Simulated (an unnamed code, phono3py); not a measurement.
**CsBr (Pm-3m): solver, mesh and scattering choices in phono3py**

The second- and third-order constants of CsBr come from an earlier supercell run; what does phono3py make of them?

Calculated with phono3py 4.10.0; DFT LDA, scalar-relativistic, plane waves, PAW; phono3py on the unnamed code's force constants.

The database entry behind the starting cell differs from later determinations by our own check (0.1 to 0.3 % short, probably kX units), so it need not match the best structure at ambient conditions.

## 1. Starting point

It takes space group Pm-3m (No. 221, cubic). The conventional cell has a = 4.139 Å, b = 4.139 Å, c = 4.139 Å, α = 90.00°, β = 90.00°, γ = 90.00°. Cs has 8 Br at 3.58 Å nearest. Br has 8 Cs at 3.58 Å nearest. Farther neighbours and most contacts between anions are not listed.

Coordinates:

```cif
data_structure
_symmetry_space_group_name_H-M 'P 1'
_symmetry_Int_Tables_number 1
_cell_length_a 4.1390
_cell_length_b 4.1390
_cell_length_c 4.1390
_cell_angle_alpha 90.000
_cell_angle_beta 90.000
_cell_angle_gamma 90.000
_cell_volume 70.91
loop_
_atom_site_label
_atom_site_type_symbol
_atom_site_fract_x
_atom_site_fract_y
_atom_site_fract_z
_atom_site_occupancy
Cs1 Cs 0.00000 0.00000 0.00000 1
Br2 Br 0.50000 0.50000 0.50000 1
```

## 2. Relaxation-time solution

The base run: each mode relaxes on its own with natural isotopes, and rates are split into normal and umklapp parts.

Input file phono3py.yaml:

```yaml
phono3py:
  version: "4.10.0"
  frequency_unit_conversion_factor: 15.633302
  symmetry_tolerance: 1.00000e-05

physical_unit:
  atomic_mass: "AMU"
  length: "angstrom"

space_group:
  type: "Pm-3m"
  number: 221
  Hall_symbol: "-P 4 2 3"

primitive_matrix:
- [  1.000000000000000,  0.000000000000000,  0.000000000000000 ]
- [  0.000000000000000,  1.000000000000000,  0.000000000000000 ]
- [  0.000000000000000,  0.000000000000000,  1.000000000000000 ]

supercell_matrix:
- [   3,   0,   0 ]
- [   0,   3,   0 ]
- [   0,   0,   3 ]

# [primitive_cell block left out]
unit_cell:
  lattice:
  - [     4.139019769900000,     0.000000000000000,     0.000000000000000 ] # a
  - [     0.000000000000000,     4.139019769900000,     0.000000000000000 ] # b
  - [     0.000000000000000,     0.000000000000000,     4.139019769900000 ] # c
  points:
  - symbol: Cs # 1
    coordinates: [  0.000000000000000,  0.000000000000000,  0.000000000000000 ]
    mass: 132.905452
    reduced_to: 1
  - symbol: Br # 2
    coordinates: [  0.500000000000000,  0.500000000000000,  0.500000000000000 ]
    mass: 79.904000
    reduced_to: 2

# [supercell block left out]
phonon_supercell_matrix:
- [   6,   0,   0 ]
- [   0,   6,   0 ]
- [   0,   0,   6 ]

# [phonon_primitive_cell block left out]
# [phonon_supercell block left out]
nac:
  born_effective_charge:
  - # 1 (Cs)
    - [  1.331131348689770,  0.000000000000000,  0.000000000000000 ]
    - [  0.000000000000000,  1.331131348689770,  0.000000000000000 ]
    - [  0.000000000000000,  0.000000000000000,  1.331131348689770 ]
  - # 2 (Br)
    - [ -1.331131348689770,  0.000000000000000,  0.000000000000000 ]
    - [  0.000000000000000, -1.331131348689770,  0.000000000000000 ]
    - [  0.000000000000000,  0.000000000000000, -1.331131348689770 ]
  dielectric_constant:
    - [  3.380489665625677,  0.000000000000000,  0.000000000000000 ]
    - [  0.000000000000000,  3.380489665625677,  0.000000000000000 ]
    - [  0.000000000000000,  0.000000000000000,  3.380489665625676 ]
  unit_conversion_factor: 14.399645
```

Started as:

```sh
$ phono3py phono3py.yaml --mesh 15 15 15 --br --isotope --nu --ts 100 150 200 300 400 500
```

Log:

```text
Rust backend (phonors) using rayon (8 threads).
Running in phono3py.load mode.
Spglib version 2.8.0
----------------------------- General settings -----------------------------
Run mode: conductivity-RTA
HDF5 data compression filter: gzip
Crystal structure was read from "phono3py.yaml".
Supercell (dim): [3 3 3]
Phonon supercell (dim-fc2): [6 6 6]
Primitive matrix:
  [1. 0. 0.]
  [0. 1. 0.]
  [0. 0. 1.]
Spacegroup: Pm-3m (221)
Use -v option to watch primitive cell, unit cell, and supercell structures.
NAC parameters were read from "phono3py.yaml".
fc3 was read from "fc3.hdf5".
fc2 was read from "fc2.hdf5".
----------------------------- Force constants ------------------------------
Max drift of fc3: 0.00000000 (yzz) 0.00000000 (yzz) 0.00000000 (yzz)
Max drift of fc2: 0.00000000 (yy) 0.00000000 (yy)
--------------------------- Calculation settings ---------------------------
Non-analytical term correction (NAC): True
NAC unit conversion factor:  14.39964
BZ integration: Tetrahedron-method
Temperature:  100.0  150.0  200.0  300.0  400.0 ... 500.0
Cutoff frequency: 0.01
Mesh sampling: [ 15 15 15 ]
Generating grid system ... [ 15 15 15 ]
fc3-r2q-transformation over three atoms: True
--------------------------- Phonon calculations ----------------------------
Use NAC by Gonze et al. (no real space sum in current implementation)
  PRB 50, 13035(R) (1994), PRB 55, 10355 (1997)
  G-cutoff distance: 1.00, Number of G-points: 305, Lambda: 0.19
Running harmonic phonon calculations...
-------------------- Lattice thermal conductivity (RTA) --------------------
Running heat capacity calculations...
Running velocity calculations...
Running isotope scattering calculations with tetrahedron method...
======================= Grid point 0 (1/120) =======================
q-point: ( 0.00  0.00  0.00)
Boundary mean free path (millimeter): 1000.000
Mass variance parameters: 0.00e+00 1.56e-04
Number of triplets: 120
Frequency     group velocity (x, y, z)     |gv|
  -0.000   (   0.000    0.000    0.000)    0.000
   0.000   (   0.000    0.000    0.000)    0.000
   0.000   (   0.000    0.000    0.000)    0.000
   2.450   (   0.000    0.000    0.000)    0.000
   2.450   (   0.000    0.000    0.000)    0.000
   2.450   (   0.000    0.000    0.000)    0.000
======================= Grid point 1 (2/120) =======================
q-point: ( 0.07  0.00  0.00)
Boundary mean free path (millimeter): 1000.000
Mass variance parameters: 0.00e+00 1.56e-04
Number of triplets: 288
Frequency     group velocity (x, y, z)     |gv|
   0.254   (  15.674    0.000    0.000)   15.674
   0.254   (  15.674    0.000    0.000)   15.674
   0.435   (  26.740    0.000    0.000)   26.740
   2.439   (  -1.275    0.000    0.000)    1.275
   2.439   (  -1.275    0.000    0.000)    1.275
   3.531   (  -1.504    0.000    0.000)    1.504
[117 grid points left out]
======================= Grid point 1687 (120/120) =======================
q-point: ( 0.47  0.47  0.47)
Boundary mean free path (millimeter): 1000.000
Mass variance parameters: 0.00e+00 1.56e-04
Number of triplets: 344
Frequency     group velocity (x, y, z)     |gv|
   1.854   (   1.868    1.868    1.868)    3.235
   1.868   (   0.765    0.765    0.765)    1.325
   1.868   (   0.765    0.765    0.765)    1.325
   2.602   (   0.147    0.147    0.147)    0.254
   2.602   (   0.147    0.147    0.147)    0.254
   2.609   (  -0.386   -0.386   -0.386)    0.668
=================== End of collection of collisions ===================
----------- Thermal conductivity (W/m-k) with tetrahedron method -----------
#  T(K)        xx         yy         zz         yz         xz         xy
  100.0       5.500      5.500      5.500      0.000     -0.000      0.000
  150.0       3.646      3.646      3.646      0.000     -0.000      0.000
  200.0       2.730      2.730      2.730      0.000     -0.000      0.000
  300.0       1.819      1.819      1.819      0.000     -0.000      0.000
  400.0       1.365      1.365      1.365      0.000     -0.000      0.000
  500.0       1.092      1.092      1.092      0.000     -0.000      0.000

Thermal conductivity related properties were written into
"kappa-m151515.hdf5".
Summary of calculation was written in "phono3py.yaml".
```

Elapsed: 17 s, on 8 threads of Intel Xeon at 2.70GHz, shared host; peak memory 0.25 GiB.

Numbers from this step:

```
κ at 300 K                                       : 1.819 W/m/K
κ xx, yy, zz at 300 K                            : 1.819, 1.819, 1.819 W/m/K
normal share of three-phonon scattering at 300 K : 0.538
```

W/m/K. Kappa, by row:

| T (K) | xx | yy | zz | yz | xz | xy |
| --- | --- | --- | --- | --- | --- | --- |
| 100 | 5.5 | 5.5 | 5.5 | 0 | 0 | 0 |
| 150 | 3.646 | 3.646 | 3.646 | 0 | 0 | 0 |
| 200 | 2.73 | 2.73 | 2.73 | 0 | 0 | 0 |
| 300 | 1.819 | 1.819 | 1.819 | 0 | 0 | 0 |
| 400 | 1.365 | 1.365 | 1.365 | 0 | 0 | 0 |
| 500 | 1.092 | 1.092 | 1.092 | 0 | 0 | 0 |

The lattice thermal conductivity, xx by temperature:

| temperature (K) | lattice thermal conductivity, xx (W/m/K) |
| --- | --- |
| 100 | 5.5 |
| 150 | 3.65 |
| 200 | 2.73 |
| 300 | 1.82 |
| 400 | 1.36 |
| 500 | 1.09 |

Mean scattering rate at 300 K against frequency:

| frequency (THz) | normal (1/ps) | umklapp (1/ps) |
| --- | --- | --- |
| 0.07 | - | - |
| 0.22 | 0.0361 | 0.00163 |
| 0.37 | 0.0281 | 0.00439 |
| 0.52 | 0.106 | 0.0204 |
| 0.66 | 0.131 | 0.0495 |
| 0.81 | 0.171 | 0.0837 |
| 0.96 | 0.16 | 0.0929 |
| 1.10 | 0.165 | 0.15 |
| 1.25 | 0.22 | 0.318 |
| 1.40 | 0.16 | 0.272 |
| 1.55 | 0.0815 | 0.141 |
| 1.69 | 0.054 | 0.0648 |
| 1.84 | 0.0746 | 0.0244 |
| 1.99 | 0.157 | 0.0681 |
| 2.14 | 0.189 | 0.0908 |
| 2.28 | 0.18 | 0.0621 |
| 2.43 | 0.205 | 0.117 |
| 2.58 | 0.325 | 0.415 |
| 2.72 | 0.322 | 0.552 |
| 2.87 | 0.396 | 0.532 |
| 3.02 | 0.486 | 0.381 |
| 3.17 | 0.608 | 0.291 |
| 3.31 | 1.01 | 0.395 |
| 3.46 | 2.26 | 0.53 |

The base value at 300 K is 1.82 W/(m K).

The lattice thermal conductivity, xx is 1.82 W/m/K at 300 K, going as T^-1.0 above 200 K.

## 3. Two programs, one set of constants

This step: DFT LDA, scalar-relativistic, plane waves, PAW (unnamed code).

The unnamed code's figure includes its coherence part. Comparison, by row:

| T (K) | unnamed-code RTA (W/m/K) | phono3py RTA (W/m/K) | difference (%) |
| --- | --- | --- | --- |
| 100 | 5.559 | 5.5 | -1.06 |
| 150 | 3.697 | 3.646 | -1.38 |
| 200 | 2.779 | 2.73 | -1.76 |
| 300 | 1.866 | 1.819 | -2.52 |
| 400 | 1.412 | 1.365 | -3.33 |
| 500 | 1.14 | 1.092 | -4.21 |

## 4. Without isotopes, third order supercell 3×3×3, supercell 6×6×6

Leaving out the isotope term shows how much the natural mass disorder scatters.

This step: DFT LDA, scalar-relativistic, plane waves, PAW; phono3py on the unnamed code's force constants (phono3py 4.10.0).

phono3py.yaml is that of step 2.

Started as:

```sh
$ phono3py phono3py.yaml --mesh 15 15 15 --br --ts 100 150 200 300 400 500
```

Log:

```text
[banner, memory and clock lines left out]
Rust backend (phonors) using rayon (8 threads).
Running in phono3py.load mode.
Spglib version 2.8.0
----------------------------- General settings -----------------------------
Run mode: conductivity-RTA
HDF5 data compression filter: gzip
Crystal structure was read from "phono3py.yaml".
Supercell (dim): [3 3 3]
Phonon supercell (dim-fc2): [6 6 6]
Primitive matrix:
  [1. 0. 0.]
  [0. 1. 0.]
  [0. 0. 1.]
Spacegroup: Pm-3m (221)
Use -v option to watch primitive cell, unit cell, and supercell structures.
NAC parameters were read from "phono3py.yaml".
fc3 was read from "fc3.hdf5".
fc2 was read from "fc2.hdf5".
----------------------------- Force constants ------------------------------
Max drift of fc3: 0.00000000 (yzz) 0.00000000 (yzz) 0.00000000 (yzz)
Max drift of fc2: 0.00000000 (yy) 0.00000000 (yy)
--------------------------- Calculation settings ---------------------------
Non-analytical term correction (NAC): True
NAC unit conversion factor:  14.39964
BZ integration: Tetrahedron-method
Temperature:  100.0  150.0  200.0  300.0  400.0 ... 500.0
Cutoff frequency: 0.01
Mesh sampling: [ 15 15 15 ]
Generating grid system ... [ 15 15 15 ]
fc3-r2q-transformation over three atoms: True
--------------------------- Phonon calculations ----------------------------
  PRB 50, 13035(R) (1994), PRB 55, 10355 (1997)
  G-cutoff distance: 1.00, Number of G-points: 305, Lambda: 0.19
Running harmonic phonon calculations...
-------------------- Lattice thermal conductivity (RTA) --------------------
Running heat capacity calculations...
Running velocity calculations...
======================= Grid point 0 (1/120) =======================
q-point: ( 0.00  0.00  0.00)
Boundary mean free path (millimeter): 1000.000
Number of triplets: 120
Frequency     group velocity (x, y, z)     |gv|
  -0.000   (   0.000    0.000    0.000)    0.000
   0.000   (   0.000    0.000    0.000)    0.000
   0.000   (   0.000    0.000    0.000)    0.000
   2.450   (   0.000    0.000    0.000)    0.000
   2.450   (   0.000    0.000    0.000)    0.000
   2.450   (   0.000    0.000    0.000)    0.000
======================= Grid point 1 (2/120) =======================
q-point: ( 0.07  0.00  0.00)
Boundary mean free path (millimeter): 1000.000
Number of triplets: 288
Frequency     group velocity (x, y, z)     |gv|
   0.254   (  15.674    0.000    0.000)   15.674
   0.254   (  15.674    0.000    0.000)   15.674
   0.435   (  26.740    0.000    0.000)   26.740
   2.439   (  -1.275    0.000    0.000)    1.275
   2.439   (  -1.275    0.000    0.000)    1.275
   3.531   (  -1.504    0.000    0.000)    1.504
[117 grid points left out]
======================= Grid point 1687 (120/120) =======================
q-point: ( 0.47  0.47  0.47)
Boundary mean free path (millimeter): 1000.000
Number of triplets: 344
Frequency     group velocity (x, y, z)     |gv|
   1.854   (   1.868    1.868    1.868)    3.235
   1.868   (   0.765    0.765    0.765)    1.325
   1.868   (   0.765    0.765    0.765)    1.325
   2.602   (   0.147    0.147    0.147)    0.254
   2.602   (   0.147    0.147    0.147)    0.254
   2.609   (  -0.386   -0.386   -0.386)    0.668
=================== End of collection of collisions ===================
----------- Thermal conductivity (W/m-k) with tetrahedron method -----------
#  T(K)        xx         yy         zz         yz         xz         xy
  100.0       5.542      5.542      5.542      0.000     -0.000      0.000
  150.0       3.665      3.665      3.665      0.000     -0.000      0.000
  200.0       2.741      2.741      2.741      0.000     -0.000      0.000
  300.0       1.824      1.824      1.824      0.000     -0.000      0.000
  400.0       1.367      1.367      1.367      0.000     -0.000      0.000
  500.0       1.094      1.094      1.094      0.000     -0.000      0.000

Thermal conductivity related properties were written into
"kappa-m151515.hdf5".
Summary of calculation was written in "phono3py.yaml".
```

Elapsed: 14 s, on 8 threads; peak memory 0.25 GiB.

Numbers from this step:

```
κ at 300 K            : 1.824 W/m/K
κ xx, yy, zz at 300 K : 1.824, 1.824, 1.824 W/m/K
```

W/m/K. Kappa, by row:

| T (K) | xx | yy | zz | yz | xz | xy |
| --- | --- | --- | --- | --- | --- | --- |
| 100 | 5.542 | 5.542 | 5.542 | 0 | 0 | 0 |
| 150 | 3.665 | 3.665 | 3.665 | 0 | 0 | 0 |
| 200 | 2.741 | 2.741 | 2.741 | 0 | 0 | 0 |
| 300 | 1.824 | 1.824 | 1.824 | 0 | 0 | 0 |
| 400 | 1.367 | 1.367 | 1.367 | 0 | 0 | 0 |
| 500 | 1.094 | 1.094 | 1.094 | 0 | 0 | 0 |

κ at 300 K goes from 1.82 in the base run to 1.82 W/(m K).

## 5. Another q-mesh, third order supercell 3×3×3, supercell 6×6×6

The q-mesh of the transport sums changes, with the same scattering terms.

phono3py.yaml is that of step 4.

Started as:

```sh
$ phono3py phono3py.yaml --mesh 3 3 3 --br --isotope --ts 100 300
```

Log:

```text
[banner, memory and clock lines left out]
Rust backend (phonors) using rayon (8 threads).
Running in phono3py.load mode.
Spglib version 2.8.0
----------------------------- General settings -----------------------------
Run mode: conductivity-RTA
HDF5 data compression filter: gzip
Crystal structure was read from "phono3py.yaml".
Supercell (dim): [3 3 3]
Phonon supercell (dim-fc2): [6 6 6]
Primitive matrix:
  [1. 0. 0.]
  [0. 1. 0.]
  [0. 0. 1.]
Spacegroup: Pm-3m (221)
Use -v option to watch primitive cell, unit cell, and supercell structures.
NAC parameters were read from "phono3py.yaml".
fc3 was read from "fc3.hdf5".
fc2 was read from "fc2.hdf5".
----------------------------- Force constants ------------------------------
Max drift of fc3: 0.00000000 (yzz) 0.00000000 (yzz) 0.00000000 (yzz)
Max drift of fc2: 0.00000000 (yy) 0.00000000 (yy)
--------------------------- Calculation settings ---------------------------
Non-analytical term correction (NAC): True
NAC unit conversion factor:  14.39964
BZ integration: Tetrahedron-method
Temperature:  100.0  300.0
Cutoff frequency: 0.01
Mesh sampling: [ 3 3 3 ]
Generating grid system ... [ 3 3 3 ]
fc3-r2q-transformation over three atoms: True
--------------------------- Phonon calculations ----------------------------
  PRB 50, 13035(R) (1994), PRB 55, 10355 (1997)
  G-cutoff distance: 1.00, Number of G-points: 305, Lambda: 0.19
Running harmonic phonon calculations...
-------------------- Lattice thermal conductivity (RTA) --------------------
Running heat capacity calculations...
Running velocity calculations...
Running isotope scattering calculations with tetrahedron method...
======================= Grid point 0 (1/4) =======================
q-point: ( 0.00  0.00  0.00)
Boundary mean free path (millimeter): 1000.000
Mass variance parameters: 0.00e+00 1.56e-04
Number of triplets: 4
Frequency     group velocity (x, y, z)     |gv|
  -0.000   (   0.000    0.000    0.000)    0.000
   0.000   (   0.000    0.000    0.000)    0.000
   0.000   (   0.000    0.000    0.000)    0.000
   2.450   (   0.000    0.000    0.000)    0.000
   2.450   (   0.000    0.000    0.000)    0.000
   2.450   (   0.000    0.000    0.000)    0.000
======================= Grid point 1 (2/4) =======================
q-point: ( 0.33  0.00  0.00)
Boundary mean free path (millimeter): 1000.000
Mass variance parameters: 0.00e+00 1.56e-04
Number of triplets: 6
Frequency     group velocity (x, y, z)     |gv|
   1.147   (  10.806    0.000    0.000)   10.806
   1.147   (  10.806    0.000    0.000)   10.806
   1.948   (  18.710    0.000    0.000)   18.710
   2.220   (  -4.777    0.000    0.000)    4.777
   2.220   (  -4.777    0.000    0.000)    4.777
   3.234   (  -7.577    0.000    0.000)    7.577
======================= Grid point 4 (3/4) =======================
q-point: ( 0.33  0.33  0.00)
Boundary mean free path (millimeter): 1000.000
Mass variance parameters: 0.00e+00 1.56e-04
Number of triplets: 8
Frequency     group velocity (x, y, z)     |gv|
   1.258   (   2.201    2.201    0.000)    3.113
   1.316   (   4.068    4.068    0.000)    5.753
   2.030   (  -6.060   -6.060    0.000)    8.570
   2.044   (  -3.124   -3.124    0.000)    4.418
   2.672   (   0.575    0.575    0.000)    0.814
   2.718   (   1.754    1.754    0.000)    2.481
======================= Grid point 13 (4/4) =======================
q-point: ( 0.33  0.33  0.33)
Boundary mean free path (millimeter): 1000.000
Mass variance parameters: 0.00e+00 1.56e-04
Number of triplets: 6
Frequency     group velocity (x, y, z)     |gv|
   1.651   (   3.695    3.695    3.695)    6.400
   1.651   (   3.695    3.695    3.695)    6.400
   1.763   (  -2.843   -2.843   -2.843)    4.925
   2.565   (   0.566    0.566    0.566)    0.981
   2.565   (   0.566    0.566    0.566)    0.981
   2.577   (   1.209    1.209    1.209)    2.095
=================== End of collection of collisions ===================
----------- Thermal conductivity (W/m-k) with tetrahedron method -----------
#  T(K)        xx         yy         zz         yz         xz         xy
  100.0       4.495      4.495      4.495      0.000     -0.000      0.000
  300.0       1.588      1.588      1.588      0.000     -0.000      0.000

Thermal conductivity related properties were written into
"kappa-m333.hdf5".
Summary of calculation was written in "phono3py.yaml".
```

It took 4.3 s on 8 threads; peak memory 0.25 GiB; 4.3 s of CPU time.

This step gave:

```yaml
kappa_at_300_k: 1.588 W/m/K
kappa_xx_yy_zz_at_300_k: 1.588, 1.588, 1.588 W/m/K
```

W/m/K. Kappa, by row:

| T (K) | xx | yy | zz | yz | xz | xy |
| --- | --- | --- | --- | --- | --- | --- |
| 100 | 4.495 | 4.495 | 4.495 | 0 | 0 | 0 |
| 300 | 1.588 | 1.588 | 1.588 | 0 | 0 | 0 |

κ at 300 K goes from 1.82 in the base run to 1.59 W/(m K).

## 6. Another q-mesh, third order supercell 3×3×3, supercell 6×6×6 (run 2)

The q-mesh of the transport sums changes, with the same scattering terms.

phono3py.yaml is that of step 5.

Started as:

```sh
$ phono3py phono3py.yaml --mesh 5 5 5 --br --isotope --ts 100 300
```

Log:

```text
[banner, memory and clock lines left out]
Rust backend (phonors) using rayon (8 threads).
Running in phono3py.load mode.
Spglib version 2.8.0
----------------------------- General settings -----------------------------
Run mode: conductivity-RTA
HDF5 data compression filter: gzip
Crystal structure was read from "phono3py.yaml".
Supercell (dim): [3 3 3]
Phonon supercell (dim-fc2): [6 6 6]
Primitive matrix:
  [1. 0. 0.]
  [0. 1. 0.]
  [0. 0. 1.]
Spacegroup: Pm-3m (221)
Use -v option to watch primitive cell, unit cell, and supercell structures.
[...]
Number of triplets: 19
Frequency     group velocity (x, y, z)     |gv|
[...]
2.588   (   0.391    0.391    0.391)    0.678
   2.618   (   0.293    0.293    0.293)    0.507
=================== End of collection of collisions ===================
----------- Thermal conductivity (W/m-k) with tetrahedron method -----------
#  T(K)        xx         yy         zz         yz         xz         xy
  100.0       4.484      4.484      4.484     -0.000     -0.000      0.000
  300.0       1.509      1.509      1.509     -0.000     -0.000      0.000

Thermal conductivity related properties were written into
"kappa-m555.hdf5".
Summary of calculation was written in "phono3py.yaml".
```

Run time: 6.9 s. Hardware: 8 threads; peak memory 0.25 GiB.

W/m/K. Kappa, by row:

| T (K) | xx | yy | zz | yz | xz | xy |
| --- | --- | --- | --- | --- | --- | --- |
| 100 | 4.484 | 4.484 | 4.484 | 0 | 0 | 0 |
| 300 | 1.509 | 1.509 | 1.509 | 0 | 0 | 0 |

This mesh is too coarse for the transport sums: κ at 300 K comes out at 1.51 against 1.82 W/(m K) in the base run.

(Part 1 of 5 ends here.)

[Logs are printed without paths, hosts, clocks, repeated set-up lines and the standing remarks that a program may print on its own settings, such as how far it seeks lower states.]

[Hosts, paths, dates, database ids (printed as entryN), source tags and the programs' standing remarks are cut or masked in the printed files.]

[A step with changed settings may run another functional than the one named; its input shows which.]
